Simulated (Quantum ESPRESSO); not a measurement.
**GdSi2: parallel and opposed starts**

A self-consistent run ends on one state, which hangs on the start. Several orders of GdSi2 are started in Quantum ESPRESSO and their energies compared.

Main program and level: Quantum ESPRESSO 7.5; PBE; plane waves with SSSP 1.3 efficiency PBE potentials, no spin-orbit coupling.

Most raw output is cut from this account.

## (1) The starting structure

The structure is hexagonal, space group P6/mmm (No. 191). Conventional cell: a = 4.059 Å, b = 4.059 Å, c = 4.071 Å, α = 90.00°, β = 90.00°, γ = 120.00°. Gd has 12 Si at 3.10 Å nearest. Si has 3 Si at 2.34 Å and 6 Gd at 3.10 Å nearest. Farther neighbours are not listed.

As a file:

```cif
data_structure
_symmetry_space_group_name_H-M 'P6/mmm'
_symmetry_Int_Tables_number 191
_cell_length_a 4.0593
_cell_length_b 4.0593
_cell_length_c 4.0715
_cell_angle_alpha 90.000
_cell_angle_beta 90.000
_cell_angle_gamma 120.000
_cell_volume 58.10
loop_
_atom_site_label
_atom_site_type_symbol
_atom_site_symmetry_multiplicity
_atom_site_Wyckoff_symbol
_atom_site_fract_x
_atom_site_fract_y
_atom_site_fract_z
_atom_site_occupancy
Gd1 Gd 1 a 0.00000 0.00000 0.00000 1
Si1 Si 2 d 0.66667 0.33333 0.50000 1
```

The cell comes from Materials Project 2023-11-01, a database of computed structures, and need not be the stable phase.

## (2) Run 1, typed as ferro +

The signs are those of the starting moments on the seeded atoms, the atoms that are given a moment.

The input, pw.in:

```
&CONTROL
  calculation = 'scf'
  prefix = 'pwscf'
  outdir = './tmp'
  pseudo_dir = './pseudo'
  disk_io = 'nowf'
  tprnfor = .true.
  tstress = .true.
/
&SYSTEM
  ibrav = 0
  nat = 3
  ntyp = 2
  ecutwfc = 50
  ecutrho = 400
  nbnd = 24
  occupations = 'smearing'
  smearing = 'fd'
  degauss = 0.00999582
  nspin = 2
  starting_magnetization(1) = 0.3889
  starting_magnetization(2) = 0
/
&ELECTRONS
  conv_thr = 6d-09
  electron_maxstep = 150
  mixing_beta = 0.3
/
ATOMIC_SPECIES
Gd    157.2500 Gd.paw.z_18.atompaw.wentzcovitch.v1.2.upf
Si     28.0850 Si.pbe-n-rrkjus_psl.1.0.0.UPF
CELL_PARAMETERS angstrom
   4.0593057695    0.0000000000    0.0000000000
  -2.0296528848    3.5154619181    0.0000000000
   0.0000000000    0.0000000000    4.0714962500
ATOMIC_POSITIONS crystal
Gd      0.0000000000    0.0000000000    0.0000000000
Si      0.6666666700    0.3333333300    0.5000000000
Si      0.3333333300    0.6666666700    0.5000000000
K_POINTS automatic
8 8 8 0 0 0
```

Run with:

```
> OMP_NUM_THREADS=1 mpirun -n 4 pw.x -nk 4 -in pw.in > pw.out
```

Elapsed: 57 s, on 4 MPI ranks of Intel Xeon 6975P-C (Granite Rapids), shared host; peak memory 0.9 GiB; 3.8 min of CPU time.

Spin moment in the atom's sphere by atom:

```
atom  spin moment in the atom's sphere (μB)
 Gd1                                   6.86
 Si2                                  -0.04
 Si3                                  -0.04
```

Read from the output:

| Property | Result |
| --- | --- |
| smearing term TS | 0.1281 eV |
| pressure | 0.7023 GPa |
| magnetization | 6.736 μB |
| absolute magnetization | 7.058 μB |
| final state | ferromagnetic |

## (3) Run 2 (antiferro q=(0,0,1/2) +−)

This order needs a doubled cell of 6 atoms. The wavevector q is in fractions of the reciprocal vectors of the crystal's primitive cell, as the cells of these inputs are built from it; moments change sign between cells as cos(2π q·R).

The input, pw.in:

```
&CONTROL
  calculation = 'scf'
  prefix = 'pwscf'
  outdir = './tmp'
  pseudo_dir = './pseudo'
  disk_io = 'nowf'
  tprnfor = .true.
  tstress = .true.
/
&SYSTEM
  ibrav = 0
  nat = 6
  ntyp = 3
  ecutwfc = 50
  ecutrho = 400
  nbnd = 36
  occupations = 'smearing'
  smearing = 'fd'
  degauss = 0.00999582
  nspin = 2
  starting_magnetization(1) = 0.3889
  starting_magnetization(2) = -0.3889
  starting_magnetization(3) = 0
/
&ELECTRONS
  conv_thr = 1.2d-08
  electron_maxstep = 150
  mixing_beta = 0.3
/
ATOMIC_SPECIES
Gd1   157.2500 Gd.paw.z_18.atompaw.wentzcovitch.v1.2.upf
Gd2   157.2500 Gd.paw.z_18.atompaw.wentzcovitch.v1.2.upf
Si     28.0850 Si.pbe-n-rrkjus_psl.1.0.0.UPF
CELL_PARAMETERS angstrom
   4.0593057695    0.0000000000    0.0000000000
  -2.0296528848    3.5154619181    0.0000000000
   0.0000000000    0.0000000000    8.1429925000
ATOMIC_POSITIONS crystal
Gd1     0.0000000000    0.0000000000    0.0000000000
Gd2     0.0000000000    0.0000000000    0.5000000000
Si      0.6666666700    0.3333333300    0.2500000000
Si      0.6666666700    0.3333333300    0.7500000000
Si      0.3333333300    0.6666666700    0.2500000000
Si      0.3333333300    0.6666666700    0.7500000000
K_POINTS automatic
8 8 4 0 0 0
```

Wall time 4.1 min (4 MPI ranks); peak memory 1.6 GiB.

Spin moment in the atom's sphere by atom:

| atom | spin moment in the atom's sphere (μB) |
| --- | --- |
| Gd1 | 6.94 |
| Gd2 | -6.94 |
| Si3 | 0.00 |
| Si4 | 0.00 |
| Si5 | 0.00 |
| Si6 | 0.00 |

This step gave:

```yaml
smearing_term_ts: 0.2168 eV
pressure: 0.521 GPa
magnetization: 0 μB
absolute_magnetization: 14.41 μB
final_state: antiferromagnetic
```

## (4) Start 3: antiferro q=(0,1/2,0) +−

This order needs a doubled cell of 6 atoms.

pw.in, as its differences from that of step 3:

```diff
@@ -35,12 +35,12 @@
    4.0593057695    0.0000000000    0.0000000000
-  -2.0296528848    3.5154619181    0.0000000000
-   0.0000000000    0.0000000000    8.1429925000
+  -4.0593057696    7.0309238362    0.0000000000
+   0.0000000000    0.0000000000    4.0714962500
 ATOMIC_POSITIONS crystal
 Gd1     0.0000000000    0.0000000000    0.0000000000
-Gd2     0.0000000000    0.0000000000    0.5000000000
-Si      0.6666666700    0.3333333300    0.2500000000
-Si      0.6666666700    0.3333333300    0.7500000000
-Si      0.3333333300    0.6666666700    0.2500000000
-Si      0.3333333300    0.6666666700    0.7500000000
+Gd2     0.0000000000    0.5000000000    0.0000000000
+Si      0.6666666700    0.1666666650    0.5000000000
+Si      0.6666666700    0.6666666650    0.5000000000
+Si      0.3333333300    0.3333333350    0.5000000000
+Si      0.3333333300    0.8333333350    0.5000000000
 K_POINTS automatic
-8 8 4 0 0 0
+8 4 8 0 0 0
```

It took 5 min on 4 MPI ranks; peak memory 1.8 GiB.

Spin moment in the atom's sphere by atom:

| atom | spin moment in the atom's sphere (μB) |
| --- | --- |
| Gd1 | 6.91 |
| Gd2 | -6.91 |
| Si3 | -0.01 |
| Si4 | 0.01 |
| Si5 | 0.01 |
| Si6 | -0.01 |

Numbers from this step:

```yaml
smearing_term_ts: 0.2621 eV
pressure: 0.7963 GPa
magnetization: 0 μB
absolute_magnetization: 14.20 μB
final_state: antiferromagnetic
```

## (5) Start 4: antiferro q=(0,1/2,1/2) +−

The cell is doubled to 6 atoms to hold this order.

pw.in, as its differences from that of step 4:

```diff
@@ -36,3 +36,3 @@
   -4.0593057696    7.0309238362    0.0000000000
-   0.0000000000    0.0000000000    4.0714962500
+  -2.0296528848    3.5154619181    4.0714962500
 ATOMIC_POSITIONS crystal
@@ -40,6 +40,6 @@
 Gd2     0.0000000000    0.5000000000    0.0000000000
-Si      0.6666666700    0.1666666650    0.5000000000
-Si      0.6666666700    0.6666666650    0.5000000000
-Si      0.3333333300    0.3333333350    0.5000000000
-Si      0.3333333300    0.8333333350    0.5000000000
+Si      0.6666666700    0.9166666650    0.5000000000
+Si      0.6666666700    0.4166666650    0.5000000000
+Si      0.3333333300    0.0833333350    0.5000000000
+Si      0.3333333300    0.5833333350    0.5000000000
 K_POINTS automatic
```

It took 5.2 min on 4 MPI ranks; peak memory 1.8 GiB; 21 min of CPU time.

Read from the output:

```
smearing term TS       : 0.2640 eV
pressure               : 0.8676 GPa
magnetization          : 0 μB
absolute magnetization : 14.10 μB
final state            : antiferromagnetic
largest moment         : 6.904 μB
```

## (6) Run 5, typed as no spin polarisation

The input, pw.in:

```
&CONTROL
  calculation = 'scf'
  prefix = 'pwscf'
  outdir = './tmp'
  pseudo_dir = './pseudo'
  disk_io = 'nowf'
  tprnfor = .true.
  tstress = .true.
/
&SYSTEM
  ibrav = 0
  nat = 3
  ntyp = 2
  ecutwfc = 50
  ecutrho = 400
  nbnd = 20
  occupations = 'smearing'
  smearing = 'fd'
  degauss = 0.00999582
/
&ELECTRONS
  conv_thr = 6d-09
  electron_maxstep = 150
  mixing_beta = 0.3
/
ATOMIC_SPECIES
Gd    157.2500 Gd.paw.z_18.atompaw.wentzcovitch.v1.2.upf
Si     28.0850 Si.pbe-n-rrkjus_psl.1.0.0.UPF
CELL_PARAMETERS angstrom
   4.0593057695    0.0000000000    0.0000000000
  -2.0296528848    3.5154619181    0.0000000000
   0.0000000000    0.0000000000    4.0714962500
ATOMIC_POSITIONS crystal
Gd      0.0000000000    0.0000000000    0.0000000000
Si      0.6666666700    0.3333333300    0.5000000000
Si      0.3333333300    0.6666666700    0.5000000000
K_POINTS automatic
8 8 8 0 0 0
```

The job ended after 45 s (4 MPI ranks; peak memory 0.81 GiB).

Read from the output:

```yaml
smearing_term_ts: 1.140 eV
pressure: -2.211 GPa
final_state: non-magnetic (no spin polarisation)
```

## (7) A faulty input

As a test, an input with a fault in it is run.

pw.in, as its differences from that of step 6:

```diff
@@ -15,3 +15,3 @@
   ecutrho = 400
-  nbnd = 20
+  nbnd = 24
   occupations = 'smearing'
@@ -19,2 +19,6 @@
   degauss = 0.00999582
+  nspin = 2
+  noncolin = .true.
+  starting_magnetization(1) = 0.3889
+  starting_magnetization(2) = 0
 /
@@ -22,3 +26,3 @@
   conv_thr = 6d-09
-  electron_maxstep = 150
+  electron_maxstep = 75
   mixing_beta = 0.3
```

Wall time 0.62 s (4 MPI ranks); peak memory 0.05 GiB.

The input was rejected at the start.

The program's message: “iosys (1): noncolin .and. nspin==2 are conflicting flags”

The fault put into the input: nspin and noncolin together.

## (8) The states side by side

An order is kept where moments of 0.15 μB or more survive with the typed signs; meshes match where a doubled cell samples the same k points as the first cell.

Orders:

| start | final state | typed order kept | energy over the lowest (meV a seeded atom) | largest site moment (μB) | net moment (μB a cell of the first run) | mesh matched | CPU time (s) |
| --- | --- | --- | --- | --- | --- | --- | --- |
| ferro + | ferromagnetic | yes | 37.88 | 6.856 | 6.736 | yes | 225.4 |
| antiferro q=(0,0,1/2) +- | antiferromagnetic | yes | 0 | 6.944 | 0 | yes | 984.8 |
| antiferro q=(0,1/2,0) +- | antiferromagnetic | yes | 28.83 | 6.913 | 0 | yes | 1194 |
| antiferro q=(0,1/2,1/2) +- | antiferromagnetic | yes | 34.01 | 6.904 | 0 | yes | 1254 |
| no spin polarisation | non-magnetic | - | 6520 | 0 | 0 | yes | 177.3 |

## (9) The lowest state again, with its states saved

The input, pw.in:

```
&CONTROL
  calculation = 'scf'
  prefix = 'pwscf'
  outdir = './tmp'
  pseudo_dir = './pseudo'
  disk_io = 'low'
  tprnfor = .true.
  tstress = .true.
/
&SYSTEM
  ibrav = 0
  celldm(1) = 8
  nat = 6
  ntyp = 3
  ecutwfc = 50
  ecutrho = 400
  nbnd = 40
  occupations = 'smearing'
  smearing = 'fd'
  degauss = 0.00999582
  nspin = 2
  starting_magnetization(1) = 0.3889
  starting_magnetization(2) = -0.3889
  starting_magnetization(3) = 0
/
&ELECTRONS
  conv_thr = 1.2d-08
  electron_maxstep = 150
  mixing_beta = 0.3
/
ATOMIC_SPECIES
Gd1   157.2500 Gd.paw.z_18.atompaw.wentzcovitch.v1.2.upf
Gd2   157.2500 Gd.paw.z_18.atompaw.wentzcovitch.v1.2.upf
Si     28.0850 Si.pbe-n-rrkjus_psl.1.0.0.UPF
CELL_PARAMETERS alat
   0.9588720200585    0.0000000000000    0.0000000000000
  -0.4794360100411    0.8304075283451    0.0000000000000
   0.0000000000000    0.0000000000000    1.9235032074852
ATOMIC_POSITIONS crystal
Gd1     0.0000000000    0.0000000000    0.0000000000
Gd2     0.0000000000    0.0000000000    0.5000000000
Si      0.6666666700    0.3333333300    0.2500000000
Si      0.6666666700    0.3333333300    0.7500000000
Si      0.3333333300    0.6666666700    0.2500000000
Si      0.3333333300    0.6666666700    0.7500000000
K_POINTS automatic
8 8 4 0 0 0
```

Wall time 3 min (4 MPI ranks); peak memory 1.6 GiB.

Numbers from this step:

| Quantity | Value |
| --- | --- |
| smearing term TS | 0.2168 eV |
| pressure | 0.5763 GPa |
| magnetization | 0 μB |
| absolute magnetization | 14.41 μB |
| final state | antiferromagnetic |
| largest moment | 6.944 μB |

## (10) Löwdin moments

projwfc.x projects the saved states on orthogonalised atomic orbitals of the pseudopotential files.

It took 6.3 s on 4 MPI ranks; peak memory 0.49 GiB; 25 s of CPU time.

| atom | moment in the sphere (μB) | Löwdin moment (μB) | Löwdin charge (e) |
| --- | --- | --- | --- |
| Gd1 | 6.944 | 7.011 | 17.962 |
| Gd2 | -6.944 | -7.011 | 17.962 |
| Si3 | 0.000 | 0.000 | 3.958 |
| Si4 | 0.000 | 0.000 | 3.958 |
| Si5 | 0.000 | 0.000 | 3.958 |
| Si6 | 0.000 | 0.000 | 3.958 |

## (11) What came out

| Property | Result |
| --- | --- |
| lowest state found | antiferromagnetic (from antiferro q=(0,0,1/2) +-) |
| largest site moment | 6.94 μB |
| next state with moments | antiferromagnetic, 28.8 meV a seeded atom higher |
| state without moments | 6520 meV a seeded atom higher |

Forming the moments gains more than four times the spread of the orders, as local moments do. The smearing terms TS of the orders run from 108 to 132 meV a seeded atom, so the differences would change at a smaller width: an order with a larger TS is lowered more by the smearing. The largest moment reads 6.94 μB in the sphere and 7.01 μB by Löwdin projection; a site moment hangs on how space is shared out. This is the lowest of 5 collinear or spinless starts, no proof of the ground state. The 4f shell is half filled, so the spin-only picture is fair. Without a U the 4f states are treated as itinerant, which they seldom are. Energies are free energies at an electronic temperature of 1580 K, which lowers moments and differences where the moments are itinerant.

[Logs and program files are shortened in this print: banners, set-up blocks, solver, clock and traceback lines can be left out without a mark of their own.]

[Logs are printed without paths, hosts, clocks, repeated set-up lines and the standing remarks that a program may print on its own settings, such as how far it seeks lower states.]

[Hosts, paths, dates, database ids (printed as entryN), source tags and the programs' standing remarks are cut or masked in the printed files.]

[Where a cell is said to come from a database of computed structures, the database is the Materials Project.]
